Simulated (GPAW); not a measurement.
# O K edges of Ti6O, LiMnO2 and BaBiO3

What does the O K edge say about the empty states of the neighbours?

Each spectrum comes from a core-hole supercell calculation (GPAW, LDA, excited-electron core hole (neutral cell), supercells with 5.6 to 7.0 Å between holes, Gaussian full width 0.9 eV up to 4 eV, rising linearly to 3.5 eV at 25 eV, without spin-orbit coupling). Logs are left out.

## (1) The absorbers

| crystal | absorber's surroundings | own zero (eV) | rising edge (eV) | first and strongest maxima up to 24 eV above its own zero, eV (height) |
| --- | --- | --- | --- | --- |
| Ti6O (P-31m) | 6 Ti at 2.08 Å (octahedral, site symmetry -3m) | 527.3 | 527.7 | 1.7 eV (3.25), 3.3 eV (2.14), 10.4 eV (1.31) and 23.3 eV (0.91) |
| LiMnO2 (C2/m) | 2 Mn at 1.92 Å, 2 Li at 2.09 Å, 1 Li at 2.26 Å and 1 Mn at 2.33 Å (distorted octahedral, site symmetry m) | 525.4 | 525.3 | 0.6 eV (1.85), 2.4 eV (0.85) and 9.5 eV (2.33) |
| BaBiO3 (R32) | 2 Bi at 2.22 Å (linear, site symmetry 2) | 523.7 | 526.2 | 0.6 eV (0.42), 3.6 eV (2.77), 7.2 eV (1.45), 10.1 eV (1.08) and 14.5 eV (0.95) |

The rising edge is the photon energy at which the scaled intensity first reaches 0.6 (total-energy differences, less 8.8 eV, the free-atom term for the hole's spin; none where the hole was spin-polarised); it carries a common error. In the free atom LDA prices this hole about 4 eV below PBE, which is itself good to a few eV.

## (2) The spectra

Energy from 523.7 eV, the lowest zero; each curve has a mean of 1 over its first 20 eV:

| E (eV) | Ti6O | LiMnO2 | BaBiO3 |
| --- | --- | --- | --- |
| -2.00 | 0.00 | 0.00 | 0.00 |
| -1.25 | 0.00 | 0.00 | 0.00 |
| -0.50 | 0.00 | 0.00 | 0.03 |
| 0.25 | 0.00 | 0.00 | 0.33 |
| 1.00 | 0.00 | 0.06 | 0.27 |
| 1.75 | 0.00 | 1.03 | 0.16 |
| 2.50 | 0.00 | 1.71 | 0.62 |
| 3.25 | 0.08 | 0.50 | 2.45 |
| 4.00 | 0.66 | 0.84 | 2.66 |
| 4.75 | 2.29 | 0.27 | 2.37 |
| 5.50 | 3.10 | 0.09 | 1.80 |
| 6.25 | 1.86 | 0.32 | 1.39 |
| 7.00 | 2.07 | 0.87 | 1.44 |
| 7.75 | 1.07 | 1.56 | 1.22 |
| 8.50 | 0.85 | 1.84 | 0.73 |
| 9.25 | 0.69 | 1.87 | 0.83 |
| 10.00 | 0.50 | 2.09 | 1.07 |
| 10.75 | 0.34 | 2.28 | 0.96 |
| 11.50 | 0.33 | 2.26 | 0.65 |
| 12.25 | 0.56 | 1.84 | 0.52 |
| 13.00 | 0.94 | 1.32 | 0.62 |
| 13.75 | 1.28 | 0.96 | 0.83 |
| 14.50 | 1.18 | 0.72 | 0.95 |
| 15.25 | 0.81 | 0.61 | 0.85 |
| 16.00 | 0.65 | 0.57 | 0.70 |
| 16.75 | 0.66 | 0.52 | 0.61 |
| 17.50 | 0.71 | 0.46 | 0.58 |
| 18.25 | 0.79 | 0.46 | 0.63 |
| 19.00 | 0.84 | 0.49 | 0.72 |
| 19.75 | 0.86 | 0.49 | 0.79 |
| 20.50 | 0.85 | 0.45 | 0.86 |
| 21.25 | 0.82 | 0.40 | 0.95 |
| 22.00 | 0.77 | 0.38 | 1.04 |
| 22.75 | 0.71 | 0.41 | 1.14 |
| 23.50 | 0.69 | 0.47 | 1.24 |
| 24.25 | 0.73 | 0.54 | 1.37 |
| 25.00 | 0.81 | 0.60 | 1.48 |
| 25.75 | 0.87 | 0.65 | 1.53 |
| 26.50 | 0.90 | 0.71 | 1.48 |
| 27.25 | 0.90 | 0.81 | 1.33 |
| 28.00 | 0.88 | 0.96 | 1.15 |
| 28.75 | 0.83 | 1.13 | 0.98 |
| 29.50 | 0.79 | 1.26 | 0.89 |
| 30.25 | 0.75 | 1.33 | 0.88 |
| 31.00 | 0.72 | 1.32 | 0.95 |
| 31.75 | 0.72 | 1.26 | 1.04 |

## (3) Reading

After the best relative shift (up to 4 eV allowed) the most alike pair, BaBiO3 (R32) and Ti6O (P-31m), differs by 32 % r.m.s., the least alike, LiMnO2 (C2/m) and Ti6O (P-31m), by 70 %. Between 0 and 20 eV on the axis shown, these two part most near 5.2 eV, where Ti6O (P-31m) is higher by 3.1. The rising edges span 2.4 eV, lowest for LiMnO2 (C2/m). For Ti6O (P-31m): a K edge sees empty p states; the first features are O p mixed into the empty d states of the Ti neighbours, and the broad ones above probably into the cations' higher empty bands. For LiMnO2 (C2/m): a K edge sees empty p states; the first features are O p mixed into the empty d states of the Mn neighbours, and the broad ones above probably into the cations' higher empty bands. For BaBiO3 (R32): a K edge sees empty p states on the absorber.

The hole lies in one spin channel, while the script sums the empty states of both and takes the lower zero; where the two channels are split, this blurs and shifts the curve. The spins start ferromagnetically in a simple order, which needn't be the measured one; gap and edge can depend on it. Lifetime broadening is put in by hand, and intensities beyond about 20 eV depend on it. Meshes are coarse enough for small ripples in LiMnO2 (C2/m) and BaBiO3 (R32). An odd electron count makes a spin-paired run metallic (right for a metal, not for a magnetic or distorted insulator) in BaBiO3 (R32). No gap over 0.35 eV is found on the unit cell's mesh (right for a metal, a fault of the functional for a small-gap or correlated insulator) in Ti6O (P-31m), LiMnO2 (C2/m) and BaBiO3 (R32). Some cells keep the holes under 6.5 Å apart, so shapes are probably not fully converged. The structures are entries of the Crystallography Open Database and the Materials Project (computed), used as given.

Wall times in the study that this comes from, which may hold more runs than are used here (GPAW, cutoff 500 eV), on shared hosts:

| run | level | formula | atoms | k-mesh | spectrum's k-mesh | empty bands | core hole | hardware | wall time |
| --- | --- | --- | --- | --- | --- | --- | --- | --- | --- |
| SCF | LDA | BaBiO3 | 5 | 6×6×6 | – | – | – | 4 MPI ranks of Intel Xeon Platinum 8488C (Sapphire Rapids) | 23 s |
| SCF | LDA | BaBiO3 | 10 | 3×3×3 | – | – | – | 4 MPI ranks of Intel Xeon Platinum 8488C (Sapphire Rapids) | 22 s |
| core-level spectrum | LDA | BaBiO3 | 10 | 3×3×3 | 4×4×4 | 107 | XCH | 4 MPI ranks of Intel Xeon Platinum 8488C (Sapphire Rapids) | 1.8 min |
| SCF | LDA, spin-polarised | LiMnO2 | 4 | 10×10×5 | – | – | – | 4 MPI ranks of Intel Xeon 6975P-C (Granite Rapids) | 18 s |
| SCF | LDA, spin-polarised | LiMnO2 | 16 | 4×4×4 | – | – | – | 4 MPI ranks of Intel Xeon 6975P-C (Granite Rapids) | 60 s |
| core-level spectrum | LDA, spin-polarised | LiMnO2 | 16 | 4×4×4 | 5×4×5 | 110 | XCH | 4 MPI ranks of Intel Xeon 6975P-C (Granite Rapids) | 3 min |
| SCF | LDA | Ti6O | 7 | 6×6×5 | – | – | – | 8 MPI ranks of AMD EPYC 9B45 (Zen 5) | 26 s |
| SCF | LDA | Ti6O | 21 | 4×4×4 | – | – | – | 8 MPI ranks of AMD EPYC 9B45 (Zen 5) | 88 s |
| core-level spectrum | LDA | Ti6O | 21 | 4×4×4 | 5×5×5 | 285 | XCH | 8 MPI ranks of AMD EPYC 9B45 (Zen 5) | 5.4 min |

[Hosts, paths, dates, database ids (printed as entryN), source tags and the programs' standing remarks are cut or masked in the printed files.]
